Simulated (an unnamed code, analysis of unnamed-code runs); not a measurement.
**Se_Bi in monolayer Bi2Se3: energy, spin and levels**

Question: what does Se_Bi cost in monolayer Bi2Se3, which spin state does it take, and where do its states lie against the vacuum level? Model: a cell of 45 host atoms with 1 Bi taken out and 1 Se put in, with vacuum above and below.

Method: plane-wave PAW DFT, PBE; supercells relaxed in a periodic cell with vacuum, the primitive cell and the final single points with the Coulomb interaction cut along the normal, in the unnamed code.

## Step 1: Starting point

The cell holds 45 atoms: 17 Bi and 28 Se. Its edges and angles: a = 12.552 Å, b = 12.552 Å, c = 41.000 Å, α = 90.0°, β = 90.0°, γ = 120.0°. It derives from Bi2Se3 (Bi2Se3 monolayer (from R-3m)), repeated 3×3×1. Vacuum lies along c. Nearest the centre at fractional (0.556, 0.444, 0.452): Se22 at 0.00 Å, Se39 at 2.88 Å, Se19 at 2.88 Å, Se24 at 2.88 Å, Se18 at 3.11 Å, Se23 at 3.11 Å, Se3 at 3.11 Å, Bi17 at 4.18 Å.

Structure file:

```xyz
45
Lattice="12.5525 0.0000 0.0000 -6.2762 10.8708 0.0000 0.0000 0.0000 41.0000" Properties=species:S:1:pos:R:3
Bi    0.0000    2.4157   22.4550
Bi    2.0921    1.2079   18.5450
Se    2.0921    3.6236   20.5000
Se    0.0000    2.4157   16.9823
Se    2.0921    1.2079   24.0177
Bi   -2.0921    6.0393   22.4550
Bi    0.0000    4.8315   18.5450
Se    0.0000    7.2472   20.5000
Se   -2.0921    6.0393   16.9823
Se    0.0000    4.8315   24.0177
Bi   -4.1842    9.6629   22.4550
Bi   -2.0921    8.4550   18.5450
Se   -2.0921   10.8708   20.5000
Se   -4.1842    9.6629   16.9823
Se   -2.0921    8.4550   24.0177
Bi    4.1842    2.4157   22.4550
Bi    6.2762    1.2079   18.5450
Se    6.2762    3.6236   20.5000
Se    4.1842    2.4157   16.9823
Se    6.2762    1.2079   24.0177
Bi    2.0921    6.0393   22.4550
Se    4.1842    4.8315   18.5450
Se    4.1842    7.2472   20.5000
Se    2.0921    6.0393   16.9823
Se    4.1842    4.8315   24.0177
Bi    0.0000    9.6629   22.4550
Bi    2.0921    8.4550   18.5450
Se    2.0921   10.8708   20.5000
Se    0.0000    9.6629   16.9823
Se    2.0921    8.4550   24.0177
Bi    8.3683    2.4157   22.4550
Bi   10.4604    1.2079   18.5450
Se   10.4604    3.6236   20.5000
Se    8.3683    2.4157   16.9823
Se   10.4604    1.2079   24.0177
Bi    6.2762    6.0393   22.4550
Bi    8.3683    4.8315   18.5450
Se    8.3683    7.2472   20.5000
Se    6.2762    6.0393   16.9823
Se    8.3683    4.8315   24.0177
Bi    4.1842    9.6629   22.4550
Bi    6.2762    8.4550   18.5450
Se    6.2762   10.8708   20.5000
Se    4.1842    9.6629   16.9823
Se    6.2762    8.4550   24.0177
```

The cell's shortest repeat is 12.6 Å.

## Step 2: The perfect sheet

One layer is cut from the bulk crystal and relaxed, atoms and in-plane cell, with the Coulomb interaction cut along the normal so that the layer doesn't feel its images.

The input, cell/input.yaml:

```yaml
crystal:
  lattice:
    - [4.143, 0.0, 0.0]
    - [-2.0715, 3.587943, 0.0]
    - [0.0, 0.0, 30.966184]
  atoms:
    - { symbol: Bi, position: [0.3333333, 0.6666667, 0.5623898] }
    - { symbol: Bi, position: [0.6666667, 0.3333333, 0.4376102] }
    - { symbol: Se, position: [1.0, 1.0, 0.5] }
    - { symbol: Se, position: [0.3333333, 0.6666667, 0.3875195] }
    - { symbol: Se, position: [0.6666667, 0.3333333, 0.6124805] }
  periodic: [true, true, false]
basis:
  ecutwfc: 420
  xc_grid: 2
hamiltonian:
  xc: pbe
kpoints:
  mp_grid: { grid: [9, 9, 1] }
scf:
  occupations: { method: fermi_dirac, width: 0.02 }
  max_iter: 80
relax:
  f_tol: 0.005
  max_steps: 60
  cell: {}
output:
  forces: true
checkpoint:
  write: "../cell.run"
  compress: false
  write_wavefunctions: false
  write_every: 100000
```

On the command line:

```bash
$ dft run input.yaml --threads 4 --pin off --max-ram 10362MiB --backend cpu --events-out ev --progress --plain --runs-dir out
```

Numbers of over 12 decimals in the logs are rounded to 6 here.

The program printed:

```text
[... repeated set-up lines and file paths are left out, and long positions are rounded to six places ...]
Warning: crystal.periodic: the lattice vector that does not repeat stood 0.000° off the slab's normal, 30.966 Å along it as the deck builds it. [...]
crystal.periodic: the lattice vector that does not repeat stood 0.000° off the slab's normal, 30.966 Å along it as the deck builds it. [...]
Engine: dft, aarch64-unknown-linux-gnu
Pseudopotentials: kind: paw
Pseudopotential: Bi, paw, valence charge 15, recommended cutoff 420 eV (normal), Bi.paw
Pseudopotential: Se, paw, valence charge 16, recommended cutoff 420 eV (normal), Se.paw
Functional definition: PBE
  parameter kappa = 0.804
  parameter beta = 0.066725
  exchange = pbe_x(kappa = kappa, mu = beta*pi^2/3)
  correlation = pbe_c(beta = beta)
Crystal: 5 atoms, lattice volume = 560.886 Å³
Basis set: ecut = 420 eV, 10795 PW (Γ), exchange–correlation on 60×60×512 points (8 copies of the dense FFT grid, shifted against one another)
Bands: 47, of which v1, the nominal top of the filled ones, is band 39 counted from 1 (38 counted from 0)
Symmetry: 12 space group operations
Space group: P-3m1 (ITA 164), of the structure as read, at distance tolerance 8.2e-5 Å
k-points: 12 of 81
Non-local potential: Bi, projectors of the file, l = 0: 2, l = 1: 2, l = 2: 2, l = 3: 2
Non-local potential: Se, projectors of the file, l = 0: 2, l = 1: 2, l = 2: 3, l = 3: 1
PAW form: soft (Blöchl's): semilocal exchange-correlation on the pseudo side does not see the compensation charge
PAW one-centre angular grid: Bi, 590 points (default); XC on 64 Gauss nodes
PAW one-centre angular grid: Se, 590 points (default); XC on 64 Gauss nodes
Initial density: superposition of atomic densities (neutral atoms: chi_scale 0, normalization atom), corrected by the library's trained network
Initial wavefunctions: pseudopotential atomic-orbital guess
Functional: x = pbe(κ = 0.804, μ = 0.219515), c = pbe(β = 0.066725)
SCF iter   1: F=—  HF=-41202.255072 eV  |F-HF|=—  |Δ(HF+E_count)|=         —  Δρ=6.55e-4  dr2=7.08e-3  ethr=1.77e-3  ⟨swp⟩=16.7  Hψ=3393  notcnv=0
preconditioner: auto → Resta (q_TF=auto, 1.964 Å⁻¹)  ε∞=1.8  [insulator: Δε(μ)=0.879 eV  Ē_g=9.233 eV  σ=0.020 eV  W_gap=1.00  n_scr=88 (ndim 8)  ℏωp=8.3 eV  f_vac=0.726  D(μ)=0.00/eV (n_scr^D=0)  ε∞_Penn≈1.8  vacuum switching on, ρ_ref=6.2e-3 e/Å³]
SCF iter   2: F=—  HF=-41202.256961 eV  |F-HF|=—  |Δ(HF+E_count)|=   1.89e-3  Δρ=5.74e-4  dr2=1.14e-2  ethr=9.07e-6  ⟨swp⟩=5.0  Hψ=1627  notcnv=0  defer=19
SCF iter   3: F=—  HF=-41202.255964 eV  |F-HF|=—  |Δ(HF+E_count)|=   9.97e-4  Δρ=2.11e-4  dr2=1.30e-3  ethr=9.07e-6  ⟨swp⟩=2.6  Hψ=722  notcnv=0  defer=19
[...]
relax step   2: F+E_penalty+E_count = -41202.24853299 eV  Δ(F+E_penalty+E_count) = +7.771e-3 eV  max|allowed force component| = 3.076e-1 eV/Å  Δτ_max = 0.1460 Å  P = -0.866 N/m  Ω = 569.240 Å³  energy of the carried Pulay correction = -2.977e-4 eV  fix = [c, alpha, beta]  (7 SCF iters, dr2 threshold 5.00e-7 eV, rejected (line search))
[...]
relax step   5: F+E_penalty+E_count = -41202.27893448 eV  Δ(F+E_penalty+E_count) = -3.697e-4 eV  max|allowed force component| = 2.484e-3 eV/Å  Δτ_max = 0.0000 Å  P = +0.010 N/m  Ω = 572.086 Å³  fix = [c, alpha, beta]  reactions: c +0.000 N/m  stress off target by 9.85e-3 N/m on what of the cell is left free  SCF on the basis re-selected at this cell (its energy is not comparable with the rows above)  (8 SCF iters)
basis re-selected at this cell: Δ(F+E_penalty+E_count) = -3.697e-4 eV, ΔP = -0.002 N/m vs the last step (what re-selecting the basis moved, of the pressure what is left beyond the Pulay correction that the steps carried, after the strain that the cell walked [...]
SCF converged after 8 iterations
Free energy (F): -41202.278934 eV
Harris-Foulkes:  -41202.278934 eV  (|F-HF|=8.44e-10)
Internal energy: -41202.278934 eV  (E = F + TS)
E sigma→0 (E₀):  -41202.278934 eV
Fermi energy:    -5.538955 eV
--- Per-component energies (eV) ---
  E_band       = -2461.323837
  E_kinetic    = 954.914791
  E_local      = -244285.143036  (includes V_loc(G=0)·N_el)
  E_nonlocal   = -663.353376
  E_hartree    = 121014.968747
  E_xc         = -615.401296
  E_vxc        = -582.645750  (∫ρ·V_xc dr)
  E_paw        = -27059.284389  (= ΣΔE_a)
  E_vpaw       = 84.969047  (= ΣTr[D̂ρ^β])
  E_aug_tail   = -0.002601  (compensation charges beyond the density's cutoff)
  E_ewald      = 109451.022225
  E_smearing   = -0.000000  (= −TS)
  E_closure    = -0.000000  (closes the sum)
  Σ components = -41202.278934   (vs F -41202.278934, Δ=0.00e0)
--- Forces (eV/Å), atoms counted from 1 ---
  atom   1  Bi    -0.00000000     0.00000000    -0.00007691
  atom   2  Bi     0.00000000    -0.00000000     0.00007691
  atom   3  Se     0.00000000    -0.00000000     0.00000000
  atom   4  Se    -0.00000000     0.00000000     0.00248389
  atom   5  Se     0.00000000    -0.00000000    -0.00248389
  max |Σ_I F_I| component: 6.94e-18 eV/Å
--- 2D stress c σ (N/m, compression-positive) ---
        0.009853       0.000000      -0.000000
        0.000000       0.009853      -0.000000
       -0.000000      -0.000000       0.000000
  P = ½ c Tr σ = 0.0099 N/m
--- Relaxed structure (4 steps of the walk, 3 accepted, 1 SCFs on fresh bases) ---
  F+E_penalty+E_count = -41202.27893448 eV   max|allowed force component| = 2.484e-3 eV/Å   (the final SCF, on the basis selected at the relaxed cell)
  cell:  # Å, volume = 572.0861 Å³
    - [4.184161, 0.0, 0]
    - [-2.092080, 3.623589, 0]
    - [0, 0, 37.732367]
  atoms:
    - { symbol: Bi, position: [0.333333, 0.666667, 0.462153] }
    - { symbol: Bi, position: [0.666667, 0.333333, 0.358527] }
    - { symbol: Se, position: [1.0, 1.0, 0.410340] }
    - { symbol: Se, position: [0.333333, 0.666667, 0.317111] }
    - { symbol: Se, position: [0.666667, 0.333333, 0.503568] }
```

Run time: 20 s. Hardware: 4 threads of Arm Neoverse V2, shared host; peak memory 1.1 GiB; 76 s of CPU time.

The in-plane vectors went from 4.143 and 4.143 Å, as in the bulk, to 4.184 and 4.184 Å; the layer is 7.04 Å thick between its outer atoms.

## Step 3: Does the sheet stay flat and symmetric?

The defect-free supercell is relaxed from atoms displaced by 0.08 Å at random. A buckling or a charge-density wave of the sheet itself would otherwise be counted to the defect.

The input, pristine.relax/input.yaml:

```yaml
crystal:
  lattice:
    - [12.5524819913, 0.0, 0.0]
    - [-6.2762409956, 10.870768285, 0.0]
    - [0.0, 0.0, 19.0]
  atoms:
    - { symbol: Bi, position: [0.1111111111, 0.2222222222, 0.6028960812] }
    - { symbol: Bi, position: [0.2222222222, 0.1111111111, 0.3971039188] }
    - { symbol: Se, position: [0.3333333333, 0.3333333333, 0.5] }
    - { symbol: Se, position: [0.1111111111, 0.2222222222, 0.314855901] }
[... 35 atom lines left out ...]
    - { symbol: Se, position: [0.8888888889, 0.4444444444, 0.685144099] }
    - { symbol: Bi, position: [0.7777777778, 0.8888888889, 0.6028960812] }
    - { symbol: Bi, position: [0.8888888889, 0.7777777778, 0.3971039188] }
    - { symbol: Se, position: [1.0, 1.0, 0.5] }
    - { symbol: Se, position: [0.7777777778, 0.8888888889, 0.314855901] }
    - { symbol: Se, position: [0.8888888889, 0.7777777778, 0.685144099] }
basis:
  ecutwfc: 420
  xc_grid: 2
hamiltonian:
  xc: pbe
kpoints:
  mp_grid: { grid: [1, 1, 1] }
scf:
  occupations: { method: fermi_dirac, width: 0.01 }
  max_iter: 80
output:
  forces: true
relax:
  f_tol: 0.015
  max_steps: 100
  random_displacement: { amplitude: 0.08, seed: 9186 }
```

The program printed:

```text
[...]
Crystal: 45 atoms, lattice volume = 2592.647 Å³
Basis set: ecut = 420 eV, 50607 PW (Γ), exchange–correlation on 180×180×256 points (8 copies of the dense FFT grid, shifted against one another)
Bands: 422, of which v1, the nominal top of the filled ones, is band 351 counted from 1 (350 counted from 0)
Symmetry: 1 space group operations
k-points: 1
[...]
SCF iter   1: F=—  HF=-370819.671198 eV  |F-HF|=—  |Δ(HF+E_count)|=         —  Δρ=1.20e-3  dr2=8.52e-2  ethr=1.77e-3  ⟨swp⟩=7.0  Hψ=1616  notcnv=0  defer=34
[...]
SCF iter   8: F=-370819.668010 eV  HF=-370819.668008 eV  |F-HF|=2.39e-6  |Δ(HF+E_count)|=   4.18e-7  Δρ=8.22e-6  dr2=2.98e-6  ethr=8.01e-10  ⟨swp⟩=3.0  Hψ=1249  notcnv=0
SCF 1 converged in 8 iterations: F = -370819.668010 eV  dr2 = 2.98e-6
[...]
- { symbol: Bi, position: [0.221362, 0.442731, 0.397208] }
    - { symbol: Se, position: [0.332715, 0.665140, 0.499860] }
    - { symbol: Se, position: [0.110204, 0.553826, 0.316620] }
    - { symbol: Se, position: [0.221301, 0.442944, 0.683149] }
    - { symbol: Bi, position: [0.110166, 0.887143, 0.602614] }
    - { symbol: Bi, position: [0.221364, 0.776109, 0.397176] }
    - { symbol: Se, position: [0.332583, 0.998319, 0.499948] }
    - { symbol: Se, position: [0.110281, 0.887359, 0.316613] }
[...]
- { symbol: Bi, position: [0.443626, 0.220626, 0.602675] }
    - { symbol: Bi, position: [0.554699, 0.109496, 0.397107] }
[...]
- { symbol: Bi, position: [0.776952, 0.553912, 0.602597] }
    - { symbol: Bi, position: [0.887982, 0.442690, 0.397089] }
[...]
- { symbol: Se, position: [0.888225, 0.442931, 0.683216] }
    - { symbol: Bi, position: [0.776868, 0.887244, 0.602643] }
    - { symbol: Bi, position: [0.888059, 0.776061, 0.397155] }
    - { symbol: Se, position: [0.999128, 0.998450, 0.499927] }
    - { symbol: Se, position: [0.777017, 0.887149, 0.316524] }
    - { symbol: Se, position: [0.888072, 0.776099, 0.683242] }
[key lines of the parts left out:]
SCF converged after 9 iterations
Free energy (F): -370820.390203 eV
Fermi energy:    1.436004 eV
```

It took 73 s on 4 threads; peak memory 3.2 GiB; 4.7 min of CPU time.

At the zone centre alone the symmetric supercell lies within 4 meV an atom of the primitive cell's dense mesh.

It ends 0.056 eV below the symmetric cell. The symmetric sheet was kept as the host all the same, so this gain is counted to the defect and the formation energies may be low by as much.

## Step 4: Band edges against the vacuum level

With the interaction cut along the normal, the potential far from the sheet is the zero of energy, so band edges and defect states of different cells share one scale, as long as a cell has no dipole along the normal.

The input, host/input.yaml:

```yaml
crystal:
  lattice:
    - [4.1841606638, 0.0, 0.0]
    - [-2.0920803319, 3.6235894283, 0.0]
    - [0.0, 0.0, 41.0]
  atoms:
    - { symbol: Bi, position: [0.3333333333, 0.6666666667, 0.5476835498] }
    - { symbol: Bi, position: [0.6666666667, 0.3333333333, 0.4523164502] }
    - { symbol: Se, position: [1.0, 1.0, 0.5] }
    - { symbol: Se, position: [0.3333333333, 0.6666666667, 0.4142015151] }
    - { symbol: Se, position: [0.6666666667, 0.3333333333, 0.5857984849] }
  periodic: [true, true, false]
basis:
  ecutwfc: 420
  xc_grid: 2
hamiltonian:
  xc: pbe
kpoints:
  mp_grid: { grid: [3, 3, 1] }
  band_path: { path: [VBM, CBM], npoints: 1 }
scf:
  occupations: { method: fixed }
  max_iter: 80
output:
  forces: true
  eigenvalues: true
  write_potential: true
  volumetric_format: npy
```

The program printed:

```text
[...]
Crystal: 5 atoms, lattice volume = 621.629 Å³
Basis set: ecut = 420 eV, 11975 PW (Γ), exchange–correlation on 60×60×576 points (8 copies of the dense FFT grid, shifted against one another)
Bands: 47, of which v1, the nominal top of the filled ones, is band 39 counted from 1 (38 counted from 0)
Symmetry: 12 space group operations
[...]
k-points: 3 of 9
[...]
SCF iter   1: F=—  HF=-41202.260012 eV  |F-HF|=—  |Δ(HF+E_count)|=         —  Δρ=8.15e-4  dr2=1.05e-2  ethr=1.77e-3  ⟨swp⟩=7.0  Hψ=531  notcnv=0  defer=16
[...]
SCF iter   7: F=-41202.259394 eV  HF=-41202.259394 eV  |F-HF|=2.61e-8  |Δ(HF+E_count)|=   8.88e-7  Δρ=2.24e-6  dr2=4.95e-8  ethr=1.28e-10  ⟨swp⟩=36.3  Hψ=1875  notcnv=0
SCF 1 converged in 7 iterations: F = -41202.259394 eV  dr2 = 4.95e-8
[...]
NSCF: frozen V_eff on 7 k-points
[...]
WARN: The input density's exchange-correlation potential varies sharply where the density is thin. Do not read a vacuum level from v_tot or v_xc, or from such a field of the output density. [...]
SCF converged after 7 iterations
Free energy (F): -41202.259394 eV
[...]
Internal energy: -41202.259394 eV  (E = F + TS)
E sigma→0 (E₀):  -41202.259394 eV
Fermi energy:    -6.238196 eV
[...]
--- Forces (eV/Å), atoms counted from 1 ---
  atom   1  Bi     0.00000000     0.00000000     0.16671965
  atom   2  Bi     0.00000000    -0.00000000    -0.16671965
  atom   3  Se     0.00000000    -0.00000000     0.00000000
  atom   4  Se     0.00000000     0.00000000     0.19417080
  atom   5  Se    -0.00000000    -0.00000000    -0.19417080
  max |Σ_I F_I| component: 2.78e-17 eV/Å
--- Band table (eV) ---
[...]
[... further k-points left out ...]
```

The job ended after 9.3 s (4 threads; peak memory 0.89 GiB).

The band edges were searched for over the zone, on the density of this mesh. The valence top lies 5.98 eV and the conduction bottom 5.12 eV below the vacuum level: a gap of 0.87 eV.

[end of part 1 of 3]

[Logs are printed without paths, hosts, clocks, repeated set-up lines and the standing remarks that a program may print on its own settings, such as how far it seeks lower states.]

[Hosts, paths, dates, database ids (printed as entryN), source tags and the programs' standing remarks are cut or masked in the printed files.]

[Maps of the electrostatic potential energy from the unnamed code leave out the sawtooth potential of an applied field or a dipole correction, so their vacuum need not be flat.]
